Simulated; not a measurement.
# Ag_Si in SiC (F-43m), charge −1, part 2 of 2

Aim: the structure, spin and electronic states of Ag_Si in SiC (F-43m) with charge −1. The model is a cell of 54 host atoms with 1 Si taken out and 1 Ag put in.

Plane-wave PAW DFT, r2SCAN; relaxation and single points of a defect supercell at fixed charge in a uniform background.

So far: The starting structure; Geometry, r2SCAN.

### Step 3. Single point on the relaxed structure

Level of this step: plane-wave PAW DFT, r2SCAN; single point of a charged defect supercell on the structure relaxed with r2SCAN; PAW set soft_1.

This run also reports how far each state near the gap is spread.

Input file qm1.point/input.yaml:

```yaml
crystal:
  checkpoint: "../qm1.relax.run"
  host: checkpoint
total_charge: -1
basis:
  ecutwfc: 500
  xc_grid: 2
hamiltonian:
  xc: r2scan
  pseudopotentials: { kind: paw, paw: { folder: soft_1 } }
kpoints:
  mp_grid: { grid: [2, 2, 2], shift: [0.5, 0.5, 0.5] }
scf:
  occupations: { method: fixed }
  max_iter: 60
output:
  forces: true
  eigenvalues: true
  charged_corrections:
    epsilon: 7.06
    static_epsilon: 10.43
    defect_position: [0.333333, 0.666667, 0.666667]
  eigenstates: { localisation: true }
  populations: true
  band_densities: [{ bands: [v1, v1] }, { bands: [c1, c1] }]
  write_density: true
  write_potential: true
  volumetric_format: npy
  elf: true
checkpoint:
  read: "../qm1.relax.run"
  write: "../qm1.point.run"
  compress: false
  write_wavefunctions: false
  write_every: 100000
```

On the command line:

```
$ dft run input.yaml --threads 4 --pin off --max-ram 7536MiB --backend cpu --events-out ev --progress --plain --runs-dir out
```

Numbers of over 12 decimals in the logs are rounded to 6 here.

The program printed:

```text
[...]
crystal.checkpoint: the structure is that of <dir>, a `relax` run, at its step 8: its result, under r2scan at a charge of -1 e; 54 atoms read, 0 with a starting moment; crystal.structure_sha256 for this input is
[...]
Crystal: 54 atoms, lattice volume = 558.142 Å³
Basis set: ecut = 500 eV, 14163 PW (Γ), exchange–correlation on 144×144×144 points (8 copies of the dense FFT grid, shifted against one another)
Bands: 170, of which v1, the nominal top of the filled ones, is band 116 counted from 1 (115 counted from 0)
Symmetry: 1 space group operations
[...]
k-points: 4 of 8 (time reversal used)
[...]
Stability of the state it starts from, as read at its close in the unpolarized treatment: not read negative (Ritz values of 1 − χ₀K, real part plus size of imaginary part, from 1.0 to 1.6, by its mixing steps under no symmetry)
[...]
SCF iter   1: F=—  HF=-31013.208197 eV  |F-HF|=—  |Δ(HF+E_count)|=         —  Δρ=1.05e-6  dr2=1.09e-8  dr2_τ=5.00e-10  ethr=1.49e-11  ⟨swp⟩=3.0  Hψ=1601  notcnv=0
[...]
SCF iter   2: F=-31013.208197 eV  HF=-31013.208197 eV  |F-HF|=5.74e-8  |Δ(HF+E_count)|=   3.07e-9  Δρ=2.48e-6  dr2=6.87e-8  dr2_τ=3.20e-9  ethr=4.71e-12  ⟨swp⟩=8.0  Hψ=3568  notcnv=0
SCF 1 converged in 2 iterations: F = -31013.208197 eV  dr2 = 6.87e-8
[...]
SCF converged after 2 iterations
Free energy (F): -31013.208197 eV
[...]
Internal energy: -31013.208197 eV  (E = F + TS)
E sigma→0 (E₀):  -31013.208197 eV
Fermi energy:    10.926500 eV
[...]
--- Forces (eV/Å), atoms counted from 1 ---
  atom   1  Si    -0.00030032     0.00022038    -0.00014005
  atom   2  C     -0.00044643     0.00019978     0.00014889
  [... 10 atoms left out ...]
  atom  13  Si     0.00018097     0.00033654    -0.00075698
  [... 3 atoms left out ...]
  atom  17  Si     0.00006136    -0.00056439    -0.00022610
  atom  18  C     -0.00248403     0.00092247    -0.00085366
  [... 2 atoms left out ...]
  atom  21  Si    -0.00215438    -0.00114293     0.00070575
  [... 3 atoms left out ...]
  atom  25  Si    -0.00102628     0.00000045    -0.00051028
  [... 4 atoms left out ...]
  atom  30  C      0.00204938     0.00330656    -0.00116557
  [... 3 atoms left out ...]
  atom  34  C      0.00133281     0.00054558    -0.00061396
  atom  35  Ag     0.00130357    -0.00343683     0.00162624
  atom  36  C     -0.00166928     0.00307483    -0.00061676
  [... 16 atoms left out ...]
  atom  53  Si     0.00005310    -0.00067968    -0.00040035
  [... 1 atom left out ...]
  max |Σ_I F_I| component: 3.71e-3 eV/Å
--- Charged-cell corrections in eV (Makov–Payne, q = -1.000 e, ε = 7.060 of the electrons, 10.430 with the ions) ---
[...]
E_corr1          = +0.357746  (monopole, q²α_M/2εL)
  F Makov-Payne    = n/a  (the rows are of the electrons' constant alone; dft place-levels tells what screens the charge)
[...]
--- Band table (eV) ---
[...]
[... further k-points left out ...]
--- Löwdin populations: 54 sites ---
  site symbol       q [e]
     0     Si      2.9579
     1      C      4.9773
  [... 10 atoms left out ...]
    12     Si      2.9672
  [... 3 atoms left out ...]
    16     Si      2.9645
    17      C      4.9914
  [... 2 atoms left out ...]
    20     Si      2.9739
  [... 3 atoms left out ...]
    24     Si      2.9737
  [... 4 atoms left out ...]
    29      C      4.9861
  [... 3 atoms left out ...]
    33      C      4.9754
    34     Ag     18.0365
    35      C      5.0997
  [... 16 atoms left out ...]
    52     Si      2.9661
  [... 1 atom left out ...]
  spilling = 0.010201 (of n_electrons = 232.000000)
--- Band densities, each state counted as filled ---
  window                                       electrons  max residual (eV)  cut levels
  bands: [v1, v1]                               2.000000             1.8e-9           0
  bands: [c1, c1]                               2.000000             4.2e-5           0
```

Elapsed: 23 s, on 4 threads of Arm Neoverse V2, shared host; peak memory 2.5 GiB; 89 s of CPU time.

From eigenstates.tsv, first k-point; energies on the run's zero. The participation number counts the atoms that a state is spread over, of 54; bands count from 0.

| spin | band | energy (eV) | occupation | participation | largest share on | share |
| --- | --- | --- | --- | --- | --- | --- |
| both | 110 | 8.927 | 2.00 | 34.9 | C36 | 0.07 |
| both | 111 | 8.940 | 2.00 | 34.8 | C36 | 0.07 |
| both | 112 | 9.341 | 2.00 | 34.2 | C48 | 0.05 |
| both | 113 | 9.343 | 2.00 | 34.1 | C38 | 0.05 |
| both | 114 | 10.590 | 2.00 | 7.1 | C36 | 0.30 |
| both | 115 | 10.927 | 2.00 | 7.5 | C18 | 0.25 |
| both | 116 | 10.968 | 0.00 | 8.0 | C34 | 0.25 |
| both | 117 | 12.577 | 0.00 | 47.6 | Si37 | 0.03 |
| both | 118 | 12.603 | 0.00 | 47.7 | Si9 | 0.03 |
| both | 119 | 12.606 | 0.00 | 47.4 | Si9 | 0.03 |
| both | 120 | 13.386 | 0.00 | 43.2 | Si41 | 0.04 |

Valence electrons by atom (Löwdin), nearest atoms first, with the excess over far atoms of the same element, which can also hold differences between inequivalent host sites (the log counts sites from 0):

| atom | distance from the centre (Å) | electrons | excess |
| --- | --- | --- | --- |
| Ag35 | 0.01 | 18.036 | - |
| C30 | 2.12 | 4.986 | 0.006 |
| C18 | 2.12 | 4.991 | 0.011 |
| C36 | 2.12 | 5.100 | 0.120 |
| C34 | 2.12 | 4.975 | -0.005 |
| Si25 | 3.07 | 2.974 | 0.014 |
| Si53 | 3.07 | 2.966 | 0.007 |
| Si17 | 3.08 | 2.964 | 0.005 |

Smooth density of the highest filled band in the ac plane at fractional y = 0.667, through the centre, with atoms of Si and Ag within 0.45 Å of it.

Ten steps, logarithmic in the rise over the least value, from '_' (0.00 Å⁻³) to '@' (0.25 Å⁻³), each cell a mean:
```
____________........::::......______________________
....::......::----..::----::______________________..
....::::::::--======::--==--::____..____..______..::
::..--==----====++++++----==--::....::....::......::
::::==++==--==++++**##**==--==--..::----::--::....::
----==++++--++++====**##**==----::::--==------::::::
::::--==++--++%%%%%%++++**++--::....--==--::----::..
__..::--====**%%@@@@%%++++++==::..__..::::::..::::__
____..::--==**##%%@@%%**====----::______....________
______..::==++**********++----::..__________________
________..::==++++==--====--::..______..____________
__________..--====++====--::::..______....__________
____..______..::--====++==--::..________..__________
______....____..::::::------::..____________________
________..________..::------::..____________________
__________________..--======--::..__________________
__________________..::--====--::..__________________
________________..::::::::::::..____....____________
________________..------::....____..::::..__________
________________..::------::______..::::..__________
____......______::--------::..____....::......______
__..........____::--====::....__________..::::::..__
________......__..--====--..____________..::::::::__
__________________..::::::::..____________........__
```
Columns run along a (9.2 Å), rows up along c (9.2 Å). Atoms in or near the plane, at fractional coordinates: Si at (0.00, 0.00), Si at (0.00, 0.33), Si at (0.00, 0.67), Si at (0.33, 0.00), Si at (0.33, 0.33), Ag at (0.33, 0.67), Si at (0.67, 0.00), Si at (0.67, 0.33), Si at (0.66, 0.67).

Smooth density of the lowest empty band in the ac plane at fractional y = 0.667, through the centre, with atoms of Si and Ag within 0.45 Å of it.

Ten steps, logarithmic in the rise over the least value, from '0' (0.00 Å⁻³) to '9' (0.23 Å⁻³), each cell a mean:
```
11110000001110000000111111
32222100122210000000000123
43333321123221100000000134
43444443223332211111111134
43565556424433321122232124
32466457753442232122333213
11456468983443221122233311
01345458996543210011122220
01234436998654321000001110
00012234797665321000000000
01001112344455421000000000
01100012345555421001000000
01100002356765421001100000
00000001345664321001110000
00001000123333211001110000
00000000000123321000000000
00000000000123331110000000
00000000121011211232100000
00000000122100001244210000
00000000023310001244310000
01000000002221000133322100
01000000001111000111233310
00000000011221000000244430
00000000001111000000123321
```
Columns run along a (9.2 Å), rows up along c (9.2 Å). Atoms in or near the plane, at fractional coordinates: Si at (0.00, 0.00), Si at (0.00, 0.33), Si at (0.00, 0.67), Si at (0.33, 0.00), Si at (0.33, 0.33), Ag at (0.33, 0.67), Si at (0.67, 0.00), Si at (0.67, 0.33), Si at (0.66, 0.67).

ELF in the ac plane at fractional y = 0.667, through the centre, with atoms of Si and Ag within 0.45 Å of it. It is the smooth field of the valence electrons, not physical close to the nuclei.

Values, 13 rows by 16 columns, each cell a mean:
```
0.40 0.36 0.35 0.29 0.29 0.35 0.39 0.38 0.28 0.31 0.33 0.39 0.39 0.30 0.29 0.32
0.78 0.78 0.44 0.14 0.23 0.61 0.81 0.71 0.34 0.14 0.51 0.82 0.76 0.36 0.12 0.43
0.76 0.75 0.57 0.22 0.26 0.32 0.61 0.72 0.74 0.46 0.49 0.77 0.72 0.73 0.48 0.44
0.57 0.78 0.56 0.26 0.48 0.52 0.34 0.51 0.78 0.63 0.31 0.69 0.79 0.78 0.79 0.31
0.32 0.37 0.38 0.22 0.43 0.68 0.51 0.26 0.35 0.40 0.29 0.31 0.48 0.49 0.52 0.29
0.72 0.72 0.38 0.13 0.22 0.31 0.33 0.23 0.14 0.16 0.53 0.77 0.63 0.25 0.10 0.36
0.74 0.77 0.71 0.43 0.25 0.46 0.53 0.49 0.41 0.25 0.53 0.77 0.76 0.66 0.33 0.38
0.70 0.79 0.76 0.83 0.42 0.51 0.80 0.73 0.81 0.56 0.40 0.80 0.76 0.80 0.76 0.32
0.36 0.58 0.64 0.69 0.42 0.33 0.52 0.74 0.73 0.63 0.31 0.40 0.65 0.64 0.66 0.31
0.57 0.53 0.31 0.17 0.27 0.51 0.53 0.41 0.27 0.27 0.39 0.56 0.48 0.23 0.18 0.34
0.75 0.82 0.65 0.27 0.24 0.66 0.82 0.72 0.37 0.15 0.47 0.79 0.80 0.53 0.19 0.36
0.75 0.75 0.75 0.76 0.39 0.64 0.79 0.72 0.79 0.51 0.48 0.80 0.72 0.78 0.67 0.37
0.45 0.75 0.73 0.79 0.45 0.36 0.64 0.74 0.77 0.64 0.32 0.56 0.77 0.73 0.75 0.31
```
Columns run along a (9.2 Å), rows up along c (9.2 Å). Atoms in or near the plane, at fractional coordinates: Si at (0.00, 0.00), Si at (0.00, 0.33), Si at (0.00, 0.67), Si at (0.33, 0.00), Si at (0.33, 0.33), Ag at (0.33, 0.67), Si at (0.67, 0.00), Si at (0.67, 0.33), Si at (0.66, 0.67).

From the caveats of place-levels on the r2SCAN run of this state at a 2×2×2 shifted mesh, each cut to its opening words:

- charge −1: its alignment with the host at atomic sites is doubtful: the mean over the far sites moves by +0.1896 eV from their farther parts to their nearer, more than [...]
- charge −1: filled levels lie above empty ones at the fixed electron count

### Step 4. What came out

* charge: −1
* total moment: none, the run has no spin polarisation
* energy over the lowest state of this charge, uncorrected: 0.23 eV
* energy gained in the first finished relaxation of this state as set up: 4.07 eV, from the randomly displaced start
* largest displacement from the ideal sites: 0.24 Å
* neighbours of Ag35: C 2.11, C 2.12, C 2.12, C 2.12, Si 3.07, Si 3.07, Si 3.08, Si 3.08, Si 3.08, Si 3.08, Si 3.09, Si 3.09, Si 3.09, Si 3.09 Å
* correction by place-levels, image charge and alignment (r2SCAN): -0.05 eV
* move of Ag35 off its site: 0.01 Å
* states at the filling edge: highest filled above lowest empty

**Reading.** At charge −1 the cell relaxes by 4.07 eV from its start (a figure that depends in part on that start) in its first finished relaxation; after the last one (r2SCAN) atoms stand up to 0.24 Å from the ideal sites. place-levels (r2SCAN) holds charge −1 at 2 μB (lowest) and 0 μB (0.23 eV over the lowest), and puts (0/−1) at 1.15 eV above the valence top, with a gap of 1.71 eV. Another run of this charge, with another spin or start, lies 0.23 eV lower under r2SCAN at a 2×2×2 shifted mesh, so this is not the ground state. The energy fell by 4.074 eV from the randomly displaced start; against the sites as typed, C34 ends farthest off, by 0.24 Å, once the mean shift is taken out. Under r2SCAN at a 2×2×2 shifted mesh, the highest filled level lies above the lowest empty one, over k-points or spin channels, which fixed occupations don't describe. Keep in mind: r2SCAN makes the gap too small and tends to spread out bound carriers; spin–orbit coupling, which can matter with heavy atoms, is left out.

[Logs are printed without paths, hosts, clocks, repeated set-up lines and the standing remarks that a program may print on its own settings, such as how far it seeks lower states.]

[Hosts, paths, dates, database ids (printed as entryN), source tags and the programs' standing remarks are cut or masked in the printed files.]

[A defect's name tells the site on which it was built; relaxed atoms can leave that site.]

[For some hosts the program warned that the k-mesh of the response run may be too coarse for force constants and the static dielectric constant; such warnings are not shown here.]
